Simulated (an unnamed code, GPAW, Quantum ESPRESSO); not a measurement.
# Bands by layer and vacuum level of monolayer H-TaS2, part 3 of 8

How far below the vacuum do the levels of monolayer H-TaS2 lie, and where along the normal do they sit? The plain 1×1 cell leaves out the charge-density wave that the real sheet forms. Spin–orbit coupling is left out of the bands unless a step names it.

unnamed code, Quantum ESPRESSO 7.5 and GPAW 26.7.0; DFT, LDA, plane-wave PAW, default files, scalar-relativistic (the session's first sound run).

So far, work function, upper face (eV): step 3 (relaxing the atoms) 6.22.

## (4) Bands by layer (continued)

Peaks of A(k,E) at the labelled points: for each region the eleven nearest the zero at most, each over 6 % of that point's highest, and the highest may be left out; weight and spread sum the levels within three half widths or 0.3 eV, so near peaks share levels. Peaks of the spectral function, the first 40 of 54 rows:

| point | weight on | E (eV) | A (1/eV) | weight near the peak | rms spread of levels (eV) |
| --- | --- | --- | --- | --- | --- |
| K | total | -5 | 5.292 | 4 | 0.148 |
| K | total | -4.72 | 5.364 | 4 | 0.148 |
| K | total | -3.9 | 4.932 | 2 | 0 |
| K | total | -3.44 | 4.906 | 2 | 0 |
| K | total | -2.64 | 4.583 | 2 | 0 |
| K | total | -1.56 | 4.403 | 2 | 0 |
| K | total | 0.66 | 4.32 | 2 | 0 |
| K | total | 2.2 | 4.293 | 2 | 0 |
| K | top | -5 | 1.44 | 1.159 | 0.147 |
| K | top | -4.72 | 1.648 | 1.159 | 0.147 |
| K | top | -3.9 | 1.396 | 0.564 | 0 |
| K | top | -3.44 | 1.353 | 0.542 | 0 |
| K | top | -2.64 | 1.76 | 0.786 | 0 |
| K | top | -1.56 | 1.324 | 0.601 | 0 |
| K | top | 0.66 | 0.449 | 0.205 | 0 |
| K | top | 2.2 | 0.254 | 0.115 | 0 |
| K | middle | -5 | 0.774 | 0.485 | 0.141 |
| K | middle | -4.74 | 0.56 | 0.485 | 0.141 |
| K | middle | -3.9 | 0.99 | 0.392 | 0 |
| K | middle | -3.44 | 1.452 | 0.637 | 0 |
| K | middle | -2.64 | 0.268 | 0.087 | 0 |
| K | middle | -1.56 | 0.711 | 0.32 | 0 |
| K | middle | 0.66 | 2.803 | 1.309 | 0 |
| K | middle | 2.2 | 2.561 | 1.196 | 0 |
| Γ | total | -5.54 | 4.289 | 2 | 0 |
| Γ | total | -2.6 | 8.703 | 4 | 0 |
| Γ | total | -1.38 | 12.75 | 6 | 0.016 |
| Γ | total | 1.18 | 4.363 | 2 | 0 |
| Γ | top | -5.54 | 1.05 | 0.49 | 0 |
| Γ | top | -2.6 | 1.403 | 0.634 | 0 |
| Γ | top | -1.38 | 3.432 | 1.625 | 0.017 |
| Γ | top | 1.18 | 0.965 | 0.441 | 0 |
| Γ | middle | -5.54 | 1.621 | 0.757 | 0 |
| Γ | middle | -2.6 | 3.796 | 1.771 | 0 |
| Γ | middle | -1.38 | 2.032 | 0.933 | 0.013 |
| Γ | middle | 1.18 | 1.14 | 0.521 | 0 |
| M | total | -5.76 | 4.337 | 2 | 0 |
| M | total | -4.32 | 4.674 | 2 | 0 |
| M | total | -3.8 | 4.746 | 2 | 0 |
| M | total | -2.98 | 4.522 | 2 | 0 |

The DOS has structure finer than the step of the table below, so its rows give means over 1 eV, whole bins alone (the curve runs from -15.9 to 6.53 eV). Peaks (eV: height): total -12.0: 4.47, -3.8: 4.04, -2.9: 5.18, 3.3: 5.85; S 3p -5.0: 1.78, -3.8: 2.63, -2.9: 3.65, -1.3: 3.17; Ta 5d -2.9: 1.39, -0.1: 2.08, 3.3: 3.67, 4.5: 1.71; S 3s -12.0: 3.62; Ta 6s -13.4: 0.220, -13.0: 0.202, -5.1: 0.228, 5.7: 0.432.

* holds the states left over by the projection beside any projected weight of its own. The DOS by E, zero at the Fermi level; means over each step; values in states/eV/cell:

| E (eV) | total | S 3p | Ta 5d | S 3s | Ta 6s | Ta 6p* |
| --- | --- | --- | --- | --- | --- | --- |
| -15 | 0 | 0 | 0 | 0 | 0 | 0 |
| -14 | 0.290 | 0.00955 | 0.00231 | 0.172 | 0.105 | 0.00122 |
| -13 | 0.872 | 0.0366 | 0.0418 | 0.617 | 0.166 | 0.0103 |
| -12 | 2.83 | 0.0465 | 0.400 | 2.32 | 0.0392 | 0.0252 |
| -11 | 0.00367 | 1.2e-5 | 7.4e-4 | 0.00291 | 0 | 6.1e-6 |
| -10 | 0 | 0 | 0 | 0 | 0 | 0 |
| -9 | 0 | 0 | 0 | 0 | 0 | 0 |
| -8 | 0 | 0 | 0 | 0 | 0 | 0 |
| -7 | 0 | 0 | 0 | 0 | 0 | 0 |
| -6 | 0.324 | 0.202 | 0.0608 | 0.0156 | 0.0390 | 0.00620 |
| -5 | 2.13 | 1.28 | 0.609 | 0.0684 | 0.140 | 0.0365 |
| -4 | 2.68 | 1.75 | 0.612 | 0.180 | 0.0902 | 0.0546 |
| -3 | 2.58 | 1.80 | 0.686 | 0.0368 | 0.0127 | 0.0500 |
| -2 | 2.21 | 1.55 | 0.590 | 0.0134 | 0.00927 | 0.0548 |
| -1 | 2.08 | 1.84 | 0.164 | 0.0467 | 8.1e-4 | 0.0319 |
| 0 | 1.66 | 0.354 | 1.21 | 0.0197 | 0.0216 | 0.0594 |
| 1 | 0.322 | 0.0838 | 0.219 | 0.00674 | 8.0e-4 | 0.0118 |
| 2 | 0.0597 | 0.00380 | 0.0493 | 9.2e-6 | 0.00446 | 0.00216 |
| 3 | 2.97 | 0.856 | 1.87 | 0.0383 | 0.0388 | 0.166 |
| 4 | 2.85 | 0.664 | 1.79 | 0.108 | 0.0585 | 0.235 |
| 5 | 1.90 | 0.661 | 0.892 | 0.0892 | 0.0680 | 0.188 |
| 6 | 1.51 | 0.202 | 0.222 | 0.0774 | 0.253 | 0.753 |

This run's widths, added to any smearing of the DOS itself: Gaussian 0.35 eV, Lorentzian 0.2 eV plus 0.05 an eV of depth. The intensity by binding energy, zero at the Fermi level; values in % of the maximum within 13 eV:

| binding energy (eV) | 21.2 eV | 40.8 eV | 1486.7 eV | 2984.3 eV | 9251.7 eV |
| --- | --- | --- | --- | --- | --- |
| -1 | 3.02 | 3.13 | 2.60 | 2.43 | 1.83 |
| 0 | 67.5 | 76.2 | 54.8 | 55.8 | 42.4 |
| 1 | 50.8 | 37.8 | 40.4 | 29.5 | 18.2 |
| 2 | 73.6 | 69.0 | 58.1 | 50.9 | 35.4 |
| 3 | 88.8 | 83.5 | 71.5 | 62.9 | 44.3 |
| 4 | 78.4 | 75.1 | 70.5 | 62.9 | 48.8 |
| 5 | 65.1 | 63.9 | 55.9 | 51.4 | 40.8 |
| 6 | 12.8 | 12.5 | 12.0 | 10.9 | 9.23 |
| 7 | 2.80 | 3.12 | 3.34 | 3.11 | 2.67 |
| 8 | 1.37 | 2.00 | 2.59 | 2.48 | 2.27 |
| 9 | 0.844 | 2.00 | 3.17 | 3.10 | 2.99 |
| 10 | 0.578 | 3.15 | 5.76 | 5.72 | 5.65 |
| 11 | - | 10.1 | 19.3 | 19.3 | 19.1 |
| 12 | - | 49.2 | 98.2 | 98.2 | 97.9 |
| 13 | - | 18.6 | 43.4 | 43.8 | 46.9 |
| 14 | - | 6.00 | 15.5 | 15.8 | 18.1 |
| 15 | - | 1.98 | 4.52 | 4.58 | 4.98 |

Maxima picked by a test of local sharpness, so broad peaks and shoulders can be missing; peaks within 0.45 eV of a curve's cut are left out. Valence peaks, by row:

| photon energy (eV) | binding energy (eV) | height (% of the maximum within 13 eV) | main shell | its share (%) |
| --- | --- | --- | --- | --- |
| 21.2 | 4.9 | 66.88 | Ta 5d | 67.03 |
| 21.2 | 3.85 | 82.21 | Ta 5d | 60.91 |
| 21.2 | 2.8 | 100 | Ta 5d | 62.36 |
| 21.2 | 1.4 | 65.34 | S 3p | 57.34 |
| 21.2 | 0.2 | 88.82 | Ta 5d | 90.35 |
| 40.8 | 12.05 | 49.68 | S 3s | 49.75 |
| 40.8 | 4.9 | 65.77 | Ta 5d | 81 |
| 40.8 | 3.85 | 78.77 | Ta 5d | 75.5 |
| 40.8 | 2.8 | 93.93 | Ta 5d | 78.81 |
| 40.8 | 0.2 | 100 | Ta 5d | 95.23 |
| 1487 | 12.1 | 100 | S 3s | 82.46 |
| 1487 | 4.9 | 57.1 | Ta 5d | 63.05 |
| 1487 | 3.85 | 73.88 | Ta 5d | 54.4 |
| 1487 | 2.8 | 79.66 | Ta 5d | 62.8 |
| 1487 | 1.4 | 52.72 | S 3p | 50.99 |
| 1487 | 0.2 | 72.06 | Ta 5d | 89.31 |
| 2984 | 12.1 | 100 | S 3s | 81.37 |
| 2984 | 4.9 | 52.47 | Ta 5d | 72.63 |
| 2984 | 3.85 | 65.91 | Ta 5d | 64.55 |
| 2984 | 2.8 | 69.97 | Ta 5d | 75.69 |
| 2984 | 0.2 | 73.26 | Ta 5d | 92.99 |
| 9252 | 12.1 | 100 | S 3s | 84.18 |
| 9252 | 4.95 | 41.26 | Ta 5d | 69.17 |
| 9252 | 3.85 | 50.89 | Ta 5d | 63.24 |
| 9252 | 2.8 | 48.87 | Ta 5d | 81.97 |
| 9252 | 0.2 | 55.68 | Ta 5d | 92.53 |

From the Fermi level. The planar mean, electrostatic potential by z:

z (Å), planar mean, electrostatic potential (eV) and a bar from the least value:
```
      0.0        6.2 ##############################
      0.5        6.2 ##############################
      1.0        6.2 ##############################
      1.5        6.2 ##############################
      2.0        6.2 ##############################
      2.5        6.2 ##############################
      3.0        6.2 ##############################
      3.5        6.2 ##############################
      4.0        6.2 ##############################
      4.5        6.2 ##############################
      5.0        6.2 ##############################
      5.5        6.1 ##############################
      6.0        5.8 #############################
      6.5        4.4 ###########################
      7.0       -2.0 ###################
      7.5       -6.5 #############
      8.0       -6.6 ############
      8.5       -9.1 #########
      9.0      -15.7 
      9.5      -10.7 #######
     10.0       -6.4 #############
     10.5       -6.8 ############
     11.0       -3.6 #################
     11.5        3.6 ##########################
     12.0        5.7 #############################
     12.5        6.1 ##############################
     13.0        6.2 ##############################
     13.5        6.2 ##############################
     14.0        6.2 ##############################
     14.5        6.2 ##############################
     15.0        6.2 ##############################
     15.5        6.2 ##############################
     16.0        6.2 ##############################
     16.5        6.2 ##############################
     17.0        6.2 ##############################
     17.5        6.2 ##############################
```

The intensity has structure finer than the step of the table below, so its rows give means over 1 eV, whole bins alone (the curve runs from -15.9 to 1.43 eV). Peaks (eV: height): S K-beta -2.7: 100.0; S K-beta, E along x -2.7: 120; S K-beta, E along y -2.7: 120; S K-beta, E along z -3.8: 98.9, -1.2: 153; S L2,3 -12.2: 99.7.

Shapes are the site's partial DOS without matrix elements, which overweights lines from ligand s bands. The intensity by emission energy less the core level's binding energy, zero at the Fermi level; means over each step; values in % of the unpolarised maximum:

| emission energy less the core level's binding energy (eV) | S K-beta | S K-beta, E along x | S K-beta, E along y | S K-beta, E along z | S L2,3 | Ta L-beta5 |
| --- | --- | --- | --- | --- | --- | --- |
| -15 | 0.698 | 0.593 | 0.593 | 0.907 | 4.70 | 13.2 |
| -14 | 1.28 | 0.966 | 0.966 | 1.90 | 17.2 | 17.4 |
| -13 | 2.19 | 1.62 | 1.62 | 3.34 | 52.9 | 22.0 |
| -12 | 2.33 | 1.88 | 1.88 | 3.21 | 87.9 | 25.3 |
| -11 | 1.61 | 1.50 | 1.50 | 1.82 | 26.0 | 26.1 |
| -10 | 1.63 | 1.63 | 1.63 | 1.62 | 5.31 | 26.4 |
| -9 | 2.19 | 2.26 | 2.26 | 2.05 | 2.29 | 28.9 |
| -8 | 3.49 | 3.69 | 3.69 | 3.10 | 1.35 | 35.1 |
| -7 | 7.37 | 8.06 | 8.06 | 5.98 | 1.02 | 46.1 |
| -6 | 25.3 | 28.5 | 28.5 | 19.0 | 2.18 | 62.2 |
| -5 | 60.1 | 64.6 | 64.6 | 51.1 | 4.98 | 79.9 |
| -4 | 83.5 | 80.5 | 80.5 | 89.6 | 9.25 | 93.8 |
| -3 | 96.2 | 109 | 109 | 71.2 | 4.28 | 99.5 |
| -2 | 96.4 | 102 | 102 | 84.5 | 2.05 | 96.1 |
| -1 | 80.7 | 54.3 | 54.3 | 133 | 2.76 | 85.7 |
| 0 | 27.2 | 18.0 | 18.0 | 44.8 | 0.912 | 70.6 |

Sums over each group's atoms; left-over states aren't shared out by site. Site centres, by row:

| group | element | shell | occupied states | centre of occupied part (eV) | centre up to the window's top (eV) |
| --- | --- | --- | --- | --- | --- |
| layer 1 | S | 3s | 1.741 | -11.39 | -9.997 |
| layer 1 | S | 3p | 4.356 | -2.993 | -1.407 |
| layer 2 | Ta | 6s | 0.6173 | -8.812 | -2.746 |
| layer 2 | Ta | 5d | 3.861 | -3.807 | 0.4747 |
| layer 3 | S | 3s | 1.741 | -11.39 | -9.997 |
| layer 3 | S | 3p | 4.356 | -2.993 | -1.407 |

Window up to 6.5 eV. Shell moments, by row:

| element | shell | occupied states an atom | centre of occupied part (eV) | rms width of occupied part (eV) | centre up to the window's top (eV) | rms width up to the window's top (eV) |
| --- | --- | --- | --- | --- | --- | --- |
| S | 3s | 1.741 | -11.39 | 2.778 | -9.997 | 5.24 |
| S | 3p | 4.356 | -2.993 | 1.754 | -1.407 | 3.338 |
| Ta | 6s | 0.6173 | -8.812 | 4.508 | -2.746 | 7.806 |
| Ta | 6p* | 0.3099 | -3.835 | 3.49 | 3.724 | 3.902 |
| Ta | 5d | 3.861 | -3.807 | 3.388 | 0.4747 | 4.315 |

Shapes are the site's partial DOS without matrix elements, which overweights lines from ligand s bands. Emission peaks, by row:

| line | energy (eV) | height (%) |
| --- | --- | --- |
| S K-beta | -2.7 | 100 |
| S K-beta | -1.45 | 98.05 |
| S K-beta, E along x | -2.65 | 119.8 |
| S K-beta, E along y | -2.65 | 119.8 |
| S K-beta, E along z | -3.8 | 98.95 |
| S K-beta, E along z | -1.15 | 152.8 |
| S L2,3 | -12.15 | 100 |
| S L2,3 | -3.9 | 10.71 |
| Ta L-beta5 | -2.9 | 100 |

The spectra weight each projected shell by its atomic cross section (Dirac–Hartree–Slater) and angular factor, for unpolarised light with the analyser at 60° from the beam. Broadening, on top of any smearing of the DOS itself: a Gaussian of 0.35 eV and a Lorentzian of 0.2 eV plus 0.05 times the binding energy (full widths), Fermi edge at 20 K. Each atom is damped by exp[−depth/(λ cos θ)], θ = 0° from the normal, λ from the universal curve. The files freeze Ta 4f, so the spectra stop above those lines. Curves are cut 10 eV under the photon energy, above any shell that the free atom's threshold puts out of reach, or at the lower edge of the window: 10.9 eV at 21.2 eV, 15.9 eV at 40.8 eV, 15.9 eV at 1486.7 eV, 15.9 eV at 2984.3 eV and 15.9 eV at 9251.7 eV. A star in tables and legends marks shells that hold the states left over by the projection (1.2 % of the filled ones), a stand-in for orbitals that the files don't project on. Dipole terms alone, which is rough above 3 keV; no background, satellites or final-state effects.

How the area divides among the shells (%):

| shell | 21.2 eV | 40.8 eV | 1486.7 eV | 2984.3 eV | 9251.7 eV |
| --- | --- | --- | --- | --- | --- |
| S 3s | 0.0 | 11.0 | 33.2 | 35.2 | 42.9 |
| S 3p | 36.5 | 16.1 | 20.6 | 11.6 | 4.8 |
| Ta 6s | 0.0 | 0.1 | 1.3 | 2.2 | 6.4 |
| Ta 5d | 63.2 | 72.6 | 44.5 | 50.6 | 45.0 |

Regions along c: top from 10.2 to 14.6 Å, middle from 8.5 to 9.7 Å.

States with weight above 0.08 nearest the zero at K of the zone, within the window kept, -5.8 to 2.3 eV (levels that the program groups as degenerate share a row):

| E (eV) | weight, total | weight, top | weight, middle | spin |
| --- | --- | --- | --- | --- |
| -3.43 | 1.00 | 0.27 | 0.32 | down |
| -3.43 | 1.00 | 0.27 | 0.32 | up |
| -2.64 | 1.00 | 0.39 | 0.04 | down |
| -2.64 | 1.00 | 0.39 | 0.04 | up |
| -1.57 | 1.00 | 0.30 | 0.16 | down |
| -1.57 | 1.00 | 0.30 | 0.16 | up |
| 0.67 | 1.00 | 0.10 | 0.65 | down |
| 0.67 | 1.00 | 0.10 | 0.65 | up |
| 2.19 | 1.00 | 0.06 | 0.60 | down |
| 2.19 | 1.00 | 0.06 | 0.60 | up |

States with weight above 0.08 nearest the zero at Γ of the zone, within the window kept, -5.8 to 2.3 eV (levels that the program groups as degenerate share a row):

| E (eV) | weight, total | weight, top | weight, middle | spin |
| --- | --- | --- | --- | --- |
| -5.54 | 1.00 | 0.24 | 0.38 | down |
| -5.54 | 1.00 | 0.24 | 0.38 | up |
| -2.60 | 2.00 | 0.32 | 0.89 | down |
| -2.60 | 2.00 | 0.32 | 0.89 | up |
| -1.39 | 2.00 | 0.49 | 0.38 | down |
| -1.39 | 2.00 | 0.49 | 0.38 | up |
| -1.35 | 1.00 | 0.32 | 0.09 | down |
| -1.35 | 1.00 | 0.32 | 0.09 | up |
| 1.17 | 1.00 | 0.22 | 0.26 | down |
| 1.17 | 1.00 | 0.22 | 0.26 | up |

States with weight above 0.08 nearest the zero at M of the zone, within the window kept, -5.8 to 2.3 eV (levels that the program groups as degenerate share a row):

| E (eV) | weight, total | weight, top | weight, middle | spin |
| --- | --- | --- | --- | --- |
| -3.79 | 1.00 | 0.26 | 0.32 | down |
| -3.79 | 1.00 | 0.26 | 0.32 | up |
| -2.99 | 1.00 | 0.24 | 0.18 | down |
| -2.99 | 1.00 | 0.24 | 0.18 | up |
| -1.35 | 1.00 | 0.32 | 0.12 | down |
| -1.35 | 1.00 | 0.32 | 0.12 | up |
| -1.29 | 1.00 | 0.33 | 0.11 | down |
| -1.29 | 1.00 | 0.33 | 0.11 | up |
| -0.22 | 1.00 | 0.16 | 0.44 | down |
| -0.22 | 1.00 | 0.16 | 0.44 | up |

The largest force component on a free atom is 0.099 eV/Å. The relaxation held a dispersion term that this run leaves out, so the two needn't agree; the term doesn't enter the levels. The starting moments died away, so the state found is non-magnetic. At the Fermi level the DOS is 2.44 states/eV a cell, and on the broadened curves Ta 5d holds 73 % of the total there.

Cost of the run (unnamed code, SCF, states at listed k-points, fields at the nuclei and DOS, LDA, spin-polarised, TaS2, 3 atoms, k-mesh 12×12×1, cutoff 420 eV): 6.3 s of wall time on 8 threads of Intel Xeon at 2.60GHz (Ice Lake), shared host.

[end of part 3 of 8]

[Logs are printed without paths, hosts, clocks, repeated set-up lines and the standing remarks that a program may print on its own settings, such as how far it seeks lower states.]

[Hosts, paths, dates, database ids (printed as entryN), source tags and the programs' standing remarks are cut or masked in the printed files.]

[Maps of the electrostatic potential energy from the unnamed code leave out the sawtooth potential of an applied field or a dipole correction, so their vacuum need not be flat; work functions include it.]
